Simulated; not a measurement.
**MgH2 (P4_2/mnm): V_Mg, q = 0**

How does the lattice of MgH2 (P4_2/mnm) respond to V_Mg at charge 0, and which states lie at the filling edge? The model is a cell of 72 host atoms with 1 Mg taken out.

Program: an electronic-structure code. Level of theory: plane-wave PAW DFT, PBEsol; relaxation and single points of a defect supercell. Results are calculated unless marked as measured.

## Step 1: Starting point

The cell holds 71 atoms: 23 Mg and 48 H. Its edges and angles: a = 8.954 Å, b = 8.954 Å, c = 9.023 Å, α = 90.0°, β = 90.0°, γ = 90.0°. It derives from MgH2 (space group P4_2/mnm). Nearest the centre at fractional (0.500, 0.500, 0.667): H15 at 1.93 Å, H70 at 1.93 Å, H48 at 1.95 Å, H28 at 1.95 Å, H54 at 1.95 Å, H34 at 1.95 Å, Mg62 at 3.01 Å, Mg56 at 3.01 Å.

Screening for the image-charge correction: ε∞ = (4.16, 4.16, 4.21), ε0 = (11.89, 11.89, 8.50), from a response run on this crystal (DFPT, PBEsol) at that run's own cell.

The cell's shortest repeat is 9.0 Å.

The total moment is held at 2 μB.

## Step 2: Relaxation, PBEsol

Each atom starts 0.05 Å or so off its site in a random direction: a symmetric start keeps its symmetry, and would miss off-centre moves and Jahn–Teller distortions. Forces are taken at one point at (¼, ¼, ¼). The moment is locked at 2 μB to get this spin state; other moments, where tried, are runs of their own.

Input file q0_M2.relax/input.yaml:

```yaml
crystal:
  lattice:
    - [8.95437031, 0.0, 0.0]
    - [0.0, 8.95437031, 0.0]
    - [0.0, 0.0, 9.0232221]
  atoms:
    - { symbol: Mg, position: [0.25, 0.25, 0.16666667] }
    - { symbol: Mg, position: [0.0, 0.0, 0.0] }
    - { symbol: H, position: [0.34777188, 0.34777188, 0.0] }
    - { symbol: H, position: [0.40222812, 0.09777188, 0.16666667] }
    - { symbol: H, position: [0.15222812, 0.15222812, 0.0] }
    - { symbol: H, position: [0.09777188, 0.40222812, 0.16666667] }
    - { symbol: Mg, position: [0.25, 0.25, 0.5] }
    - { symbol: Mg, position: [0.0, 0.0, 0.33333333] }
    - { symbol: H, position: [0.34777188, 0.34777188, 0.33333333] }
    - { symbol: H, position: [0.40222812, 0.09777188, 0.5] }
    - { symbol: H, position: [0.15222812, 0.15222812, 0.33333333] }
    - { symbol: H, position: [0.09777188, 0.40222812, 0.5] }
    - { symbol: Mg, position: [0.25, 0.25, 0.83333333] }
    - { symbol: Mg, position: [0.0, 0.0, 0.66666667] }
    - { symbol: H, position: [0.34777188, 0.34777188, 0.66666667] }
    - { symbol: H, position: [0.40222812, 0.09777188, 0.83333333] }
    - { symbol: H, position: [0.15222812, 0.15222812, 0.66666667] }
    - { symbol: H, position: [0.09777188, 0.40222812, 0.83333333] }
    - { symbol: Mg, position: [0.25, 0.75, 0.16666667] }
    - { symbol: Mg, position: [0.0, 0.5, 0.0] }
    - { symbol: H, position: [0.34777188, 0.84777188, 0.0] }
    - { symbol: H, position: [0.40222812, 0.59777188, 0.16666667] }
    - { symbol: H, position: [0.15222812, 0.65222812, 0.0] }
    - { symbol: H, position: [0.09777188, 0.90222812, 0.16666667] }
    - { symbol: Mg, position: [0.25, 0.75, 0.5] }
    - { symbol: Mg, position: [0.0, 0.5, 0.33333333] }
    - { symbol: H, position: [0.34777188, 0.84777188, 0.33333333] }
    - { symbol: H, position: [0.40222812, 0.59777188, 0.5] }
    - { symbol: H, position: [0.15222812, 0.65222812, 0.33333333] }
    - { symbol: H, position: [0.09777188, 0.90222812, 0.5] }
    - { symbol: Mg, position: [0.25, 0.75, 0.83333333] }
    - { symbol: Mg, position: [0.0, 0.5, 0.66666667] }
    - { symbol: H, position: [0.34777188, 0.84777188, 0.66666667] }
    - { symbol: H, position: [0.40222812, 0.59777188, 0.83333333] }
    - { symbol: H, position: [0.15222812, 0.65222812, 0.66666667] }
    - { symbol: H, position: [0.09777188, 0.90222812, 0.83333333] }
    - { symbol: Mg, position: [0.75, 0.25, 0.16666667] }
    - { symbol: Mg, position: [0.5, 0.0, 0.0] }
    - { symbol: H, position: [0.84777188, 0.34777188, 0.0] }
    - { symbol: H, position: [0.90222812, 0.09777188, 0.16666667] }
    - { symbol: H, position: [0.65222812, 0.15222812, 0.0] }
    - { symbol: H, position: [0.59777188, 0.40222812, 0.16666667] }
    - { symbol: Mg, position: [0.75, 0.25, 0.5] }
    - { symbol: Mg, position: [0.5, 0.0, 0.33333333] }
    - { symbol: H, position: [0.84777188, 0.34777188, 0.33333333] }
    - { symbol: H, position: [0.90222812, 0.09777188, 0.5] }
    - { symbol: H, position: [0.65222812, 0.15222812, 0.33333333] }
    - { symbol: H, position: [0.59777188, 0.40222812, 0.5] }
    - { symbol: Mg, position: [0.75, 0.25, 0.83333333] }
    - { symbol: Mg, position: [0.5, 0.0, 0.66666667] }
    - { symbol: H, position: [0.84777188, 0.34777188, 0.66666667] }
    - { symbol: H, position: [0.90222812, 0.09777188, 0.83333333] }
    - { symbol: H, position: [0.65222812, 0.15222812, 0.66666667] }
    - { symbol: H, position: [0.59777188, 0.40222812, 0.83333333] }
    - { symbol: Mg, position: [0.75, 0.75, 0.16666667] }
    - { symbol: Mg, position: [0.5, 0.5, 0.0] }
    - { symbol: H, position: [0.84777188, 0.84777188, 0.0] }
    - { symbol: H, position: [0.90222812, 0.59777188, 0.16666667] }
    - { symbol: H, position: [0.65222812, 0.65222812, 0.0] }
    - { symbol: H, position: [0.59777188, 0.90222812, 0.16666667] }
    - { symbol: Mg, position: [0.75, 0.75, 0.5] }
    - { symbol: Mg, position: [0.5, 0.5, 0.33333333] }
    - { symbol: H, position: [0.84777188, 0.84777188, 0.33333333] }
    - { symbol: H, position: [0.90222812, 0.59777188, 0.5] }
    - { symbol: H, position: [0.65222812, 0.65222812, 0.33333333] }
    - { symbol: H, position: [0.59777188, 0.90222812, 0.5] }
    - { symbol: Mg, position: [0.75, 0.75, 0.83333333] }
    - { symbol: H, position: [0.84777188, 0.84777188, 0.66666667] }
    - { symbol: H, position: [0.90222812, 0.59777188, 0.83333333] }
    - { symbol: H, position: [0.65222812, 0.65222812, 0.66666667] }
    - { symbol: H, position: [0.59777188, 0.90222812, 0.83333333] }
  host:
    repeats: [2, 2, 3]
    atoms:
      - { symbol: Mg, position: [0.5, 0.5, 0.5] }
      - { symbol: Mg, position: [0.0, 0.0, 0.0] }
      - { symbol: H, position: [0.69554375, 0.69554375, 0.0] }
      - { symbol: H, position: [0.80445625, 0.19554375, 0.5] }
      - { symbol: H, position: [0.30445625, 0.30445625, 0.0] }
      - { symbol: H, position: [0.19554375, 0.80445625, 0.5] }
basis:
  ecutwfc: 420
  xc_grid: 2
hamiltonian:
  xc: pbesol
kpoints:
  mp_grid: { grid: [1, 1, 1], shift: [0.25, 0.25, 0.25] }
magnetization:
  spin_polarized: true
  initial_magnetization: 2
  spin_locking: { lock_magnetization: hard }
scf:
  occupations: { method: fixed }
  max_iter: 80
output:
  forces: true
  charged_corrections:
    epsilon: [4.16, 4.16, 4.21]
    static_epsilon: [11.89, 11.89, 8.5]
    defect_position: [0.5, 0.5, 0.666667]
relax:
  f_tol: 0.02
  max_steps: 80
  random_displacement: { amplitude: 0.05, seed: 435 }
checkpoint:
  write: "../q0_M2.relax.run"
  compress: false
  write_wavefunctions: true
  write_every: 100000
```

The run is started by

```sh
$ dft run input.yaml --threads 4 --pin off --max-ram 7536MiB --backend cpu --events-out ev --progress --plain --runs-dir out
```

Numbers of over 12 decimals in the logs are rounded to 6 here.

Log:

```text
[... repeated set-up lines and file paths are left out, and long positions are rounded to six places ...]
Engine: dft, aarch64-unknown-linux-gnu
Pseudopotentials: kind: paw
Pseudopotential: Mg, paw, valence charge 10, recommended cutoff 420 eV (normal), Mg.paw
Pseudopotential: H, paw, valence charge 1, recommended cutoff 420 eV (normal), H.paw
Functional definition: PBEsol
  exchange = pbesol_x
  correlation = pbesol_c
Crystal: 71 atoms, lattice volume = 723.489 Å³
Basis set: ecut = 420 eV, 14111 PW (Γ), exchange–correlation on 120×120×128 points (8 copies of the dense FFT grid, shifted against one another)
Bands: 211, of which v1, the nominal top of the filled ones, is band 139 counted from 1 (138 counted from 0)
Symmetry: 1 space group operations
k-points: 1
Non-local potential: Mg, projectors of the file, l = 0: 3, l = 1: 2, l = 2: 1
Non-local potential: H, projectors of the file, l = 0: 2, l = 1: 1
PAW form: soft (Blöchl's): semilocal exchange-correlation on the pseudo side does not see the compensation charge
PAW frozen core: Mg, regenerated for the run's functional, and the local potential with it (the file was generated under x = pbe(κ = 0.804, μ = 0.219515), c = pbe(β = 0.066725))
PAW one-centre angular grid: Mg, 110 points (default); XC on 64 Gauss nodes
PAW one-centre angular grid: H, 110 points (default); XC on 64 Gauss nodes
Initial density: superposition of atomic densities (chi_scale 0.1, normalization cell, long waves kept (reshape's long-wave potential 0.03 eV rms))
Starting moments: Σ|m| = 2 μB on 71 of 71 sites
Initial wavefunctions: pseudopotential atomic-orbital guess
Functional: x = pbesol(κ = 0.804, μ = 0.123457), c = pbesol(β = 0.046)
SCF iter   1: F=—  HF=-44747.883680 eV  |F-HF|=—  |Δ(HF+E_count)|=         —  Δρ=3.95e-2 (↑3.95e-2 ↓3.73e-2)  dr2=3.77e1  dr2_m=2.50e-1  M=2.000 μB ∫|m|=2.038 μB  β_m=0.30  ethr=3.10e-3  ⟨swp⟩=5.0  Hψ=1388  notcnv=0  defer=134
preconditioner: auto → Resta (q_TF=auto, 2.326 Å⁻¹)  ε∞=2.5  [insulator: Δε(μ)=0.027 eV  Ē_g=11.059 eV  n_scr=170 (ndim 8)  ℏωp=13.4 eV  f_vac=0.000  ε∞_Penn≈2.5]
spin=Collinear: Resta preconditioning applied to the charge; magnetization (m = ρ↑ − ρ↓) channel mixes plain (no charge-response kernel on spin).
SCF iter   2: F=—  HF=-44740.734062 eV  |F-HF|=—  |Δ(HF+E_count)|=    7.15e0  Δρ=2.65e-2 (↑2.65e-2 ↓2.60e-2)  dr2=1.89e1  dr2_m=2.04e-1  M=2.000 μB ∫|m|=2.041 μB  β_m=0.58  ethr=3.10e-3  ⟨swp⟩=2.0  Hψ=444  notcnv=0  defer=138
SCF iter   3: F=—  HF=-44737.114137 eV  |F-HF|=—  |Δ(HF+E_count)|=    3.62e0  Δρ=2.26e-2 (↑6.28e-3 ↓2.26e-2)  dr2=1.32e1  dr2_m=5.96e-1  M=2.000 μB ∫|m|=2.175 μB  β_m=0.47  ethr=3.10e-3  ⟨swp⟩=3.5  Hψ=398  notcnv=0  defer=139
SCF iter   4: F=—  HF=-44735.125347 eV  |F-HF|=—  |Δ(HF+E_count)|=    1.99e0  Δρ=1.41e-2 (↑2.79e-3 ↓1.41e-2)  dr2=4.39e0  dr2_m=2.76e-1  M=2.000 μB ∫|m|=2.128 μB  β_m=0.50  ethr=3.10e-3  ⟨swp⟩=2.0  Hψ=446  notcnv=0  defer=138
SCF iter   5: F=—  HF=-44734.608773 eV  |F-HF|=—  |Δ(HF+E_count)|=   5.17e-1  Δρ=9.70e-3 (↑1.79e-3 ↓9.70e-3)  dr2=1.96e0  dr2_m=1.45e-1  M=2.000 μB ∫|m|=2.095 μB  β_m=0.75  ethr=1.58e-3  ⟨swp⟩=2.0  Hψ=370  notcnv=0  defer=139
SCF iter   6: F=—  HF=-44734.478437 eV  |F-HF|=—  |Δ(HF+E_count)|=   1.30e-1  Δρ=7.17e-3 (↑1.01e-3 ↓7.17e-3)  dr2=1.21e0  dr2_m=7.43e-2  M=2.000 μB ∫|m|=2.072 μB  β_m=0.58  ethr=7.04e-4  ⟨swp⟩=2.5  Hψ=346  notcnv=0  defer=139
SCF iter   7: F=—  HF=-44734.429529 eV  |F-HF|=—  |Δ(HF+E_count)|=   4.89e-2  Δρ=6.19e-3 (↑5.05e-4 ↓6.19e-3)  dr2=8.63e-1  dr2_m=5.87e-2  M=2.000 μB ∫|m|=2.071 μB  β_m=0.66  ethr=4.34e-4  ⟨swp⟩=1.0  Hψ=363  notcnv=0  defer=136
SCF iter   8: F=—  HF=-44734.425485 eV  |F-HF|=—  |Δ(HF+E_count)|=   4.04e-3  Δρ=6.12e-3 (↑1.81e-4 ↓6.12e-3)  dr2=8.22e-1  dr2_m=6.30e-2  M=2.000 μB ∫|m|=2.072 μB  β_m=0.47  ethr=3.10e-4  ⟨swp⟩=2.0  Hψ=365  notcnv=0  defer=134
SCF iter   9: F=—  HF=-44734.408165 eV  |F-HF|=—  |Δ(HF+E_count)|=   1.73e-2  Δρ=5.09e-3 (↑1.06e-4 ↓5.09e-3)  dr2=5.67e-1  dr2_m=4.35e-2  M=2.000 μB ∫|m|=2.066 μB  β_m=0.58  ethr=2.96e-4  ⟨swp⟩=1.0  Hψ=288  notcnv=0  defer=134
SCF iter  10: F=—  HF=-44734.395406 eV  |F-HF|=—  |Δ(HF+E_count)|=   1.28e-2  Δρ=7.40e-4 (↑7.13e-5 ↓7.40e-4)  dr2=9.73e-3  dr2_m=1.01e-3  M=2.000 μB ∫|m|=2.054 μB  β_m=0.64  ethr=2.04e-4  ⟨swp⟩=1.0  Hψ=288  notcnv=0  defer=134
SCF iter  11: F=—  HF=-44734.399035 eV  |F-HF|=—  |Δ(HF+E_count)|=   3.63e-3  Δρ=4.51e-3 (↑1.09e-4 ↓4.51e-3)  dr2=4.49e-1  dr2_m=3.36e-2  M=2.000 μB ∫|m|=2.063 μB  β_m=0.64  ethr=3.50e-6  ⟨swp⟩=2.5  Hψ=348  notcnv=0  defer=140
SCF iter  12: F=—  HF=-44734.395225 eV  |F-HF|=—  |Δ(HF+E_count)|=   3.81e-3  Δρ=2.50e-3 (↑5.93e-5 ↓2.50e-3)  dr2=1.37e-1  dr2_m=1.04e-2  M=2.000 μB ∫|m|=2.057 μB  β_m=0.67  ethr=3.50e-6  ⟨swp⟩=1.5  Hψ=388  notcnv=0  defer=140
SCF iter  13: F=—  HF=-44734.394800 eV  |F-HF|=—  |Δ(HF+E_count)|=   4.25e-4  Δρ=1.66e-3 (↑2.74e-5 ↓1.66e-3)  dr2=6.05e-2  dr2_m=4.61e-3  M=2.000 μB ∫|m|=2.056 μB  β_m=0.53  ethr=3.50e-6  ⟨swp⟩=1.5  Hψ=291  notcnv=0  defer=140
SCF iter  14: F=—  HF=-44734.394617 eV  |F-HF|=—  |Δ(HF+E_count)|=   1.84e-4  Δρ=1.28e-3 (↑1.55e-5 ↓1.28e-3)  dr2=3.59e-2  dr2_m=2.74e-3  M=2.000 μB ∫|m|=2.057 μB  β_m=0.77  ethr=3.50e-6  ⟨swp⟩=1.0  Hψ=355  notcnv=0  defer=140
SCF iter  15: F=—  HF=-44734.394370 eV  |F-HF|=—  |Δ(HF+E_count)|=   2.47e-4  Δρ=2.34e-4 (↑6.80e-6 ↓2.34e-4)  dr2=1.20e-3  dr2_m=9.14e-5  M=2.000 μB ∫|m|=2.057 μB  β_m=0.71  ethr=3.50e-6  ⟨swp⟩=1.0  Hψ=288  notcnv=0  defer=140
SCF iter  16: F=—  HF=-44734.394373 eV  |F-HF|=—  |Δ(HF+E_count)|=   3.42e-6  Δρ=2.90e-4 (↑2.62e-6 ↓2.90e-4)  dr2=1.85e-3  dr2_m=1.40e-4  M=2.000 μB ∫|m|=2.057 μB  β_m=0.58  ethr=4.31e-7  ⟨swp⟩=1.0  Hψ=288  notcnv=0  defer=140
SCF iter  17: F=—  HF=-44734.394363 eV  |F-HF|=—  |Δ(HF+E_count)|=   1.05e-5  Δρ=3.26e-5 (↑1.30e-6 ↓3.26e-5)  dr2=2.27e-5  dr2_m=1.76e-6  M=2.000 μB ∫|m|=2.057 μB  β_m=0.57  ethr=4.31e-7  ⟨swp⟩=1.0  Hψ=288  notcnv=0  defer=140
SCF iter  18: F=—  HF=-44734.394362 eV  |F-HF|=—  |Δ(HF+E_count)|=   4.23e-7  Δρ=1.01e-5 (↑7.56e-7 ↓1.01e-5)  dr2=2.22e-6  dr2_m=1.75e-7  M=2.000 μB ∫|m|=2.057 μB  β_m=0.58  ethr=3.60e-9  ⟨swp⟩=3.0  Hψ=741  notcnv=0
SCF iter  19: F=—  HF=-44734.394362 eV  |F-HF|=—  |Δ(HF+E_count)|=   1.07e-8  Δρ=6.37e-6 (↑3.58e-7 ↓6.37e-6)  dr2=8.85e-7  dr2_m=6.90e-8  M=2.000 μB ∫|m|=2.057 μB  β_m=0.57  ethr=8.00e-10  ⟨swp⟩=2.0  Hψ=570  notcnv=0
SCF iter  20: F=-44734.394362 eV  HF=-44734.394362 eV  |F-HF|=1.16e-7  |Δ(HF+E_count)|=   4.26e-9  Δρ=2.70e-6 (↑1.87e-7 ↓2.70e-6)  dr2=1.61e-7  dr2_m=1.24e-8  M=2.000 μB ∫|m|=2.057 μB  ethr=3.18e-10  ⟨swp⟩=1.0  Hψ=430  notcnv=0
[...]
relax step   2: F+E_penalty+E_count = -44734.75541130 eV  Δ(F+E_penalty+E_count) = -3.610e-1 eV  max|allowed force component| = 3.755e-1 eV/Å  Δτ_max = 0.1940 Å  (16 SCF iters, dr2 threshold 4.35e-5 eV, accepted)
relax step   3: F+E_penalty+E_count = -44734.89358835 eV  Δ(F+E_penalty+E_count) = -1.382e-1 eV  max|allowed force component| = 1.099e-1 eV/Å  Δτ_max = 0.0940 Å  (9 SCF iters, dr2 threshold 8.81e-6 eV, accepted)
relax step   4: F+E_penalty+E_count = -44734.92805044 eV  Δ(F+E_penalty+E_count) = -3.446e-2 eV  max|allowed force component| = 1.071e-1 eV/Å  Δτ_max = 0.1780 Å  (10 SCF iters, dr2 threshold 1.03e-6 eV, accepted)
relax step   5: F+E_penalty+E_count = -44734.96722504 eV  Δ(F+E_penalty+E_count) = -3.917e-2 eV  max|allowed force component| = 1.086e-1 eV/Å  Δτ_max = 0.1105 Å  (8 SCF iters, dr2 threshold 9.83e-7 eV, accepted)
relax step   6: F+E_penalty+E_count = -44735.05763935 eV  Δ(F+E_penalty+E_count) = -9.041e-2 eV  max|allowed force component| = 1.310e-1 eV/Å  Δτ_max = 0.1953 Å  (7 SCF iters, dr2 threshold 1.12e-5 eV, accepted)
relax step   7: F+E_penalty+E_count = -44735.21389001 eV  Δ(F+E_penalty+E_count) = -1.563e-1 eV  max|allowed force component| = 3.357e-1 eV/Å  Δτ_max = 0.1949 Å  (6 SCF iters, dr2 threshold 1.72e-5 eV, accepted)
relax step   8: F+E_penalty+E_count = -44735.60257953 eV  Δ(F+E_penalty+E_count) = -3.887e-1 eV  max|allowed force component| = 6.196e-1 eV/Å  Δτ_max = 0.1939 Å  (5 SCF iters, dr2 threshold 1.00e-4 eV, accepted)
relax step   9: F+E_penalty+E_count = -44736.26667165 eV  Δ(F+E_penalty+E_count) = -6.641e-1 eV  max|allowed force component| = 6.134e-1 eV/Å  Δτ_max = 0.1949 Å  (6 SCF iters, dr2 threshold 1.00e-4 eV, accepted)
relax step  10: F+E_penalty+E_count = -44735.69394709 eV  Δ(F+E_penalty+E_count) = +5.727e-1 eV  max|allowed force component| = 4.669e0 eV/Å  Δτ_max = 0.1951 Å  (6 SCF iters, dr2 threshold 1.00e-4 eV, rejected (line search))
relax step  11: F+E_penalty+E_count = -44736.47003504 eV  Δ(F+E_penalty+E_count) = -2.034e-1 eV  max|allowed force component| = 1.737e-1 eV/Å  Δτ_max = 0.0948 Å  (7 SCF iters, accepted)
relax step  12: F+E_penalty+E_count = -44736.45934741 eV  Δ(F+E_penalty+E_count) = +1.069e-2 eV  max|allowed force component| = 5.078e-1 eV/Å  Δτ_max = 0.0962 Å  (6 SCF iters, dr2 threshold 2.42e-6 eV, rejected (line search))
relax step  13: F+E_penalty+E_count = -44736.50989530 eV  Δ(F+E_penalty+E_count) = -3.986e-2 eV  max|allowed force component| = 3.601e-2 eV/Å  Δτ_max = 0.0469 Å  (7 SCF iters, accepted)
relax step  14: F+E_penalty+E_count = -44736.52192963 eV  Δ(F+E_penalty+E_count) = -1.203e-2 eV  max|allowed force component| = 3.144e-2 eV/Å  Δτ_max = 0.0476 Å  (7 SCF iters, accepted)
relax step  15: F+E_penalty+E_count = -44736.53167264 eV  Δ(F+E_penalty+E_count) = -9.743e-3 eV  max|allowed force component| = 2.698e-2 eV/Å  Δτ_max = 0.0721 Å  (7 SCF iters, accepted)
relax step  16: F+E_penalty+E_count = -44736.53362953 eV  Δ(F+E_penalty+E_count) = -1.957e-3 eV  max|allowed force component| = 1.326e-2 eV/Å  Δτ_max = 0.0395 Å  (7 SCF iters, dr2 threshold 5.36e-7 eV, accepted)
iter 1 solved again at ethr=1.00e-12 eV; its pass at ethr=3.10e-3 eV (dr2=7.62e-10 eV) is discarded
SCF iter   1: F=—  HF=-44736.533630 eV  |F-HF|=—  |Δ(HF+E_count)|=         —  Δρ=1.71e-7 (↑1.71e-7 ↓1.47e-7)  dr2=7.62e-10  dr2_m=3.23e-11  M=2.000 μB ∫|m|=2.065 μB  β_m=0.30  ethr=1.00e-12  ⟨swp⟩=2.5  Hψ=1268  notcnv=0  defer=131
SCF iter   2: F=-44736.533630 eV  HF=-44736.533630 eV  |F-HF|=7.28e-11  |Δ(HF+E_count)|=  2.91e-11  Δρ=1.20e-7 (↑1.20e-7 ↓1.05e-7)  dr2=4.23e-10  dr2_m=1.67e-11  M=2.000 μB ∫|m|=2.065 μB  ethr=1.00e-12  ⟨swp⟩=2.0  Hψ=602  notcnv=0
SCF 17 converged in 2 iterations: F = -44736.533630 eV  dr2 = 4.23e-10
relax step  17: F+E_penalty+E_count = -44736.53362953 eV  Δ(F+E_penalty+E_count) = -8.004e-11 eV  max|allowed force component| = 1.326e-2 eV/Å  Δτ_max = 0.0000 Å  (2 SCF iters, accepted)
NSCF: frozen V_eff on 1 k-points
the band table was solved once a step of the walk had ended and its energy, with any forces and stress, was formed, with the checks that follow a solve (2048 applications of the Hamiltonian). They found nothing against the state; [...]
SCF converged after 2 iterations
Magnetization: 2.0000 μB (140.0000 up, 138.0000 down)
Absolute magnetization: 2.0643 μB (∫|ρ↑−ρ↓|, with the PAW one-centre terms)
Spin contamination: 0.0054 ħ² per cell (⟨S²⟩ above its minimum at these occupations)
Per-site moments (μB) at R_I (Å): [(0.00115841, 0.794646), (0.00098479, 0.791638), (0.0059536, 0.794744), [... 68 left out ...]
Free energy (F): -44736.533630 eV
Harris-Foulkes:  -44736.533630 eV  (|F-HF|=7.28e-11)
Internal energy: -44736.533630 eV  (E = F + TS)
E sigma→0 (E₀):  -44736.533630 eV
Fermi energy:    4.305397 (↑ 4.305397, ↓ 1.815400) eV
--- Per-component energies (eV) ---
  E_band       = -8655.378999
  E_kinetic    = 2401.221149
  E_local      = -40257.902693  (includes V_loc(G=0)·N_el)
  E_nonlocal   = 2271.101482
  E_hartree    = 14490.542196
  E_xc         = -1088.757706
  E_vxc        = -1415.024613  (∫ρ·V_xc dr)
  E_paw        = -6486.210377  (= ΣΔE_a)
  E_vpaw       = -635.798546  (= ΣTr[D̂ρ^β])
  E_aug_tail   = -0.060066  (compensation charges beyond the density's cutoff)
  E_ewald      = -16067.821445
  E_core_change = 1.353832  (= ΣΔE_core)
  E_smearing   = -0.000000  (= −TS)
  E_closure    = -0.000000  (closes the sum)
  Σ components = -44736.533630   (vs F -44736.533630, Δ=0.00e0)
--- Forces (eV/Å), atoms counted from 1 ---
  atom   1  Mg     0.00355456     0.00155350    -0.00371743
  atom   2  Mg     0.00052836     0.00185216     0.00109804
  [... 12 atoms left out ...]
  atom  15  H     -0.00042414    -0.00465597     0.00900259
  [... 12 atoms left out ...]
  atom  28  H     -0.00566059     0.00668545    -0.00337346
  [... 5 atoms left out ...]
  atom  34  H      0.00258669     0.00195163     0.00230755
  atom  35  H     -0.00039937     0.00254852     0.00112640
  [... 12 atoms left out ...]
  atom  48  H     -0.00270423    -0.00253413    -0.00295318
  [... 4 atoms left out ...]
  atom  53  H      0.00286431    -0.00035012     0.00240287
  atom  54  H      0.00551060    -0.00991267     0.00462537
  [... 1 atom left out ...]
  atom  56  Mg     0.00498468    -0.00550781    -0.00235362
  [... 5 atoms left out ...]
  atom  62  Mg    -0.00510683     0.00606372     0.00175699
  [... 7 atoms left out ...]
  atom  70  H      0.00056747     0.00653027    -0.01275570
  [... 1 atom left out ...]
  max |Σ_I F_I| component: 4.46e-7 eV/Å
--- Band table (eV) ---
  k-point 0 ↑: bands = ["-71.7527", "-71.7526", "-71.7060", "-71.7058", [... 203 left out ...] "12.6662", "12.7330", "12.7608", "12.8594"]
  k-point 0 ↓: bands = ["-71.7419", "-71.7418", "-71.6958", "-71.6956", [... 203 left out ...] "12.7342", "12.8066", "12.8403", "12.9493"]
--- Relaxed structure (17 steps of the walk, 15 accepted, 0 SCFs on fresh bases) ---
  F+E_penalty+E_count = -44736.53362953 eV   max|allowed force component| = 1.326e-2 eV/Å
  atoms:
    - { symbol: Mg, position: [0.251173, 0.250122, 0.165040] }
    - { symbol: Mg, position: [0.004939, -0.004025, -0.000508] }
    [... 12 atoms left out ...]
    - { symbol: H, position: [0.347071, 0.424268, 0.625535] }
    [... 12 atoms left out ...]
    - { symbol: H, position: [0.359095, 0.497430, 0.564335] }
    [... 5 atoms left out ...]
    - { symbol: H, position: [0.397315, 0.595620, 0.839837] }
    - { symbol: H, position: [0.148702, 0.653692, 0.665412] }
    [... 12 atoms left out ...]
    - { symbol: H, position: [0.603310, 0.404280, 0.491940] }
    [... 4 atoms left out ...]
    - { symbol: H, position: [0.654451, 0.150871, 0.667797] }
    - { symbol: H, position: [0.641392, 0.502126, 0.767620] }
    [... 1 atom left out ...]
    - { symbol: Mg, position: [0.493161, 0.508901, -0.003425] }
    [... 5 atoms left out ...]
    - { symbol: Mg, position: [0.507268, 0.490807, 0.335206] }
    [... 7 atoms left out ...]
    - { symbol: H, position: [0.653427, 0.575240, 0.706385] }
    [... 1 atom left out ...]
```

Run time: 3.2 min. Hardware: 4 threads of Arm Neoverse V1, shared host; peak memory 1.8 GiB; 12 min of CPU time.

(Continued in part 2 of 2.)

[Logs are printed without paths, hosts, clocks, repeated set-up lines and the standing remarks that a program may print on its own settings, such as how far it seeks lower states.]

[Hosts, paths, dates, database ids (printed as entryN), source tags and the programs' standing remarks are cut or masked in the printed files.]

[A defect's name tells the site on which it was built; relaxed atoms can leave that site.]

[For some hosts the program warned that the k-mesh of the response run may be too coarse for force constants and the static dielectric constant; such warnings are not shown here.]
